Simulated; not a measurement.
# Angle-resolved view of the (100) face of wurtzite AlN (12-atom slab), part 3 of 3

Wanted: the bands by layer, the work function or ionisation potential, and valence spectra of the (100) face of wurtzite AlN (12-atom slab).

DFT, PBEsol, plane-wave PAW, scalar-relativistic; PAW set soft_1.

So far, gap on the k-mesh (eV): step 2 (relaxing the atoms) 2.50.

**3. Bands by layer (continued)**

From the valence-band maximum. Planar mean, electrostatic potential against z:

```csv
z (Å),"planar mean, electrostatic potential (eV)"
0.0,5.61
0.5,5.60
1.0,5.60
1.5,5.60
2.0,5.61
2.5,5.60
3.0,5.60
3.5,5.60
4.0,5.59
4.5,5.53
5.0,5.30
5.5,4.33
6.0,0.0941
6.5,-5.44
7.0,-7.41
7.5,-5.70
8.0,-0.601
8.5,-0.0157
9.0,-3.95
9.5,-6.52
10.0,-5.46
10.5,-2.48
11.0,0.912
11.5,-2.91
12.0,-6.79
12.5,-6.86
13.0,-3.73
13.5,2.65
14.0,4.91
14.5,5.43
15.0,5.56
15.5,5.59
16.0,5.60
16.5,5.60
17.0,5.60
17.5,5.60
18.0,5.60
18.5,5.60
19.0,5.61
```

The intensity has structure finer than the step of the table below, so its rows give means over 0.5 eV, whole bins alone (the curve runs from -17.1 to 1.44 eV). Peaks (eV: height): N K -5.06: 47.9, -1.16: 99.9, -0.16: 81.1; N K, E along x -4.56: 46.0, -2.26: 82.1, -1.16: 90.5; N K, E along y -4.96: 59.6, -1.16: 144; N K, E along z -1.16: 65.3, -0.16: 178; Al K-beta -12.56: 98.4, -5.16: 93.4, -2.16: 99.8.

Shapes are the site's partial DOS without matrix elements, which overweights lines from ligand s bands. The intensity by emission energy less the core level's binding energy, zero at the valence-band maximum; means over each step; 7 of 9 lines; values in % of the unpolarised maximum:

```csv
emission energy less the core level's binding energy (eV),N K,"N K, E along x","N K, E along y","N K, E along z",Al K-beta,"Al K-beta, E along x","Al K-beta, E along y"
-16.5,0.0749,0.0749,0.0792,0.0704,6.03,6.73,6.44
-16.0,0.0914,0.0892,0.0984,0.0867,9.70,10.7,10.3
-15.5,0.135,0.124,0.150,0.130,18.8,20.2,20.1
-15.0,0.247,0.218,0.296,0.229,39.3,42.1,42.0
-14.5,0.374,0.355,0.447,0.320,64.5,74.9,65.5
-14.0,0.420,0.421,0.463,0.376,81.4,99.7,79.9
-13.5,0.471,0.375,0.530,0.508,90.0,98.8,99.7
-13.0,0.549,0.381,0.578,0.687,94.7,106,115
-12.5,0.787,0.434,0.751,1.18,97.2,116,118
-12.0,0.637,0.419,0.581,0.910,70.2,94.9,79.2
-11.5,0.290,0.246,0.282,0.342,29.1,39.6,32.3
-11.0,0.230,0.224,0.233,0.231,13.7,17.6,15.3
-10.5,0.237,0.245,0.244,0.221,8.39,10.4,9.38
-10.0,0.265,0.281,0.275,0.238,6.05,7.26,6.71
-9.5,0.309,0.334,0.322,0.271,4.89,5.68,5.37
-9.0,0.374,0.409,0.391,0.322,4.35,4.90,4.73
-8.5,0.469,0.519,0.492,0.396,4.24,4.62,4.56
-8.0,0.616,0.691,0.649,0.508,4.55,4.80,4.87
-7.5,0.867,0.990,0.919,0.693,5.48,5.61,5.87
-7.0,1.38,1.63,1.48,1.04,7.75,7.73,8.41
-6.5,3.16,3.99,3.50,1.98,14.6,14.4,16.6
-6.0,12.6,17.7,13.3,6.85,37.5,37.3,42.0
-5.5,34.8,41.1,35.6,27.7,77.2,72.7,79.0
-5.0,45.8,43.7,56.5,37.1,90.2,82.1,97.0
-4.5,38.7,43.5,41.1,31.4,74.9,70.4,83.7
-4.0,32.7,33.6,33.9,30.5,67.6,59.7,73.0
-3.5,38.9,44.6,35.4,36.6,80.4,77.5,71.4
-3.0,50.7,56.3,36.0,59.7,92.8,96.0,71.0
-2.5,56.6,66.9,47.2,55.6,94.6,106,76.4
-2.0,64.7,72.1,66.1,56.0,95.3,107,83.2
-1.5,81.1,79.0,109,55.3,92.4,89.7,93.6
-1.0,85.8,84.8,118,54.7,78.6,71.9,78.3
-0.5,53.9,52.6,40.3,68.7,54.5,43.4,40.6
0.0,56.1,21.3,22.6,125,44.9,25.4,28.0
0.5,5.89,2.98,3.36,11.3,13.7,9.11,9.59
1.0,1.67,1.28,1.35,2.37,5.86,4.66,4.65
```

The spectra weight each projected shell by its atomic cross section (Dirac–Hartree–Slater) and angular factor, for unpolarised light with the analyser at 54.7° from the beam. Broadening, on top of any smearing of the DOS itself: a Gaussian of 0.1 eV and a Lorentzian of 0.1 eV plus 0.03 times the binding energy (full widths), Fermi edge at 300 K. Each atom is damped by exp[−depth/(λ cos θ)], θ = 75° from the normal, λ from the universal curve. Curves are cut 10 eV under the photon energy, above any shell that the free atom's threshold puts out of reach, or at the lower edge of the window: 11.2 eV at 21.2 eV, 17.1 eV at 60 eV, 17.1 eV at 1486.7 eV, 17.1 eV at 2984.3 eV and 17.1 eV at 9251.7 eV. Dipole terms alone, which is rough above 3 keV; no background, satellites or final-state effects.

Share of each shell in the spectrum's area (%), by photon energy:

```csv
shell,21.2 eV,60 eV,1486.7 eV,2984.3 eV,9251.7 eV
N 2s,0.0,16.6,68.2,69.6,67.1
N 2p,99.2,79.0,10.7,5.4,1.7
Al 3s,0.4,1.6,16.6,21.9,29.7
Al 3p,0.4,2.8,4.5,3.1,1.5
```

Cross sections used, in Mb an electron:

```csv
shell,21.2 eV,60 eV,1486.7 eV,2984.3 eV,9251.7 eV
N 2s,-,0.42,5.8e-4,8.1e-5,2.6e-6
N 2p,3.1,0.61,2.8e-5,1.9e-6,2.1e-8
Al 3s,0.15,0.11,3.5e-4,6.3e-5,2.9e-6
Al 3p,0.070,0.084,4.0e-5,3.8e-6,5.9e-8
```

Regions along c: top from 11.0 to 16.8 Å, middle from 8.3 to 11.0 Å.

States with weight above 0.08 nearest the zero at X of the zone, within the window kept, -6.1 to 6.5 eV (levels that the program groups as degenerate share a row):

```csv
E (eV),"weight, total","weight, top","weight, middle"
-4.62,2.00,0.49,1.02
-4.08,2.00,0.68,0.65
-3.83,2.00,0.71,0.57
-3.15,2.00,0.64,0.72
-2.29,2.00,0.74,0.51
-1.97,2.00,0.58,0.83
-1.38,2.00,0.46,1.08
-0.25,2.00,0.93,0.15
4.07,2.00,0.86,0.28
5.51,2.00,0.61,0.77
```

States with weight above 0.08 nearest the zero at Γ of the zone, within the window kept, -6.1 to 6.5 eV (levels that the program groups as degenerate share a row):

```csv
E (eV),"weight, total","weight, top","weight, middle"
-2.14,1.00,0.32,0.35
-1.41,1.00,0.12,0.76
-1.22,1.00,0.30,0.40
-1.01,1.00,0.44,0.12
-0.76,1.00,0.21,0.57
-0.52,1.00,0.23,0.54
-0.45,1.00,0.49,0.01
-0.34,1.00,0.46,0.08
-0.24,1.00,0.30,0.41
-0.07,1.00,0.39,0.21
```

States with weight above 0.08 nearest the zero at Y of the zone, within the window kept, -6.1 to 6.5 eV (levels that the program groups as degenerate share a row):

```csv
E (eV),"weight, total","weight, top","weight, middle"
-4.12,2.00,0.81,0.38
-3.35,2.00,0.63,0.73
-2.21,2.00,0.93,0.14
-1.98,2.00,0.54,0.91
-1.54,2.00,0.71,0.58
-1.21,2.00,0.25,1.50
-0.54,2.00,0.82,0.37
-0.28,2.00,0.76,0.47
3.35,2.00,0.94,0.11
5.19,2.00,0.58,0.82
```

States with weight above 0.08 nearest the zero at S of the zone, within the window kept, -6.1 to 6.5 eV (levels that the program groups as degenerate share a row):

```csv
E (eV),"weight, total","weight, top","weight, middle"
-5.50,2.00,0.16,1.68
-5.24,2.00,0.91,0.17
-2.86,2.00,0.71,0.58
-2.18,2.00,0.39,1.22
-1.66,2.00,0.91,0.18
-1.49,2.00,0.39,1.22
-1.12,2.00,0.72,0.55
-0.05,2.00,0.89,0.23
3.87,2.00,0.78,0.43
5.28,2.00,0.74,0.51
```

The largest force component on a free atom is 0.026 eV/Å, so the atoms are at rest for these settings too.

**4. Results**

* ionisation potential: 5.60 eV
* electron affinity (Kohn–Sham): 3.11 eV
* states held at the top: -0.45 eV at Γ (49 % on each face); -2.30 eV at Γ (49 % on each face)

In words: The valence top of the (100) face of wurtzite AlN (12-atom slab) lies 5.60 eV below the vacuum and the lowest empty level 3.11 eV. The gap on the path is indirect, from a point between X and Γ to Γ. 2 levels of weight over 0.3 between −3.0 and 3.0 eV at the labelled points keep to the outer layers (over 36 % in the top region, under 6 % in the middle), as surface states do (in so thin a slab a quantum-well level with a node in the middle can look the same); of these the nearest to the zero is at -0.45 eV (Γ). At 21.2 eV the valence spectrum has its highest listed peaks within 10.8 eV at 0.1 eV (N 2p), 1.1 eV (N 2p), 2.2 eV (N 2p), 2.8 eV (N 2p) and 3.1 eV (N 2p). At 1486.7 eV the valence spectrum has its highest listed peaks within 13 eV at 5.1 eV (Al 3s) and 12.3 eV (N 2s). The shell named is the one with most of the intensity, cross sections included, not always the one with most states there. In the main run, from 1486.7 eV towards hard X-rays the Al 3s share grows by 13 points, as its cross section falls more slowly with photon energy than those of the shells it gains on. The slab's own atoms span 6.2 Å, so bulk bands appear as a few quantum-well levels, and states of the two faces can mix. The affinity uses the Kohn–Sham gap, which is too small, so the true affinity is lower and the true ionisation potential usually higher.

Wall times of the underlying runs (PBEsol, AlN, 12 atoms, cutoff 420 eV), all on 4 threads of Arm Neoverse V2, shared host:

| run | k-mesh | wall time |
| --- | --- | --- |
| relaxation of atoms | 8×4×1 | 15 s |
| SCF, states at listed k-points and DOS | 8×6×1 | 19 s |

[Logs are printed without paths, hosts, clocks, repeated set-up lines and the standing remarks that a program may print on its own settings, such as how far it seeks lower states.]

[Hosts, paths, dates, database ids (printed as entryN), source tags and the programs' standing remarks are cut or masked in the printed files.]

[Maps of the electrostatic potential energy from the program leave out the sawtooth potential of an applied field or a dipole correction, so their vacuum need not be flat; work functions include it.]
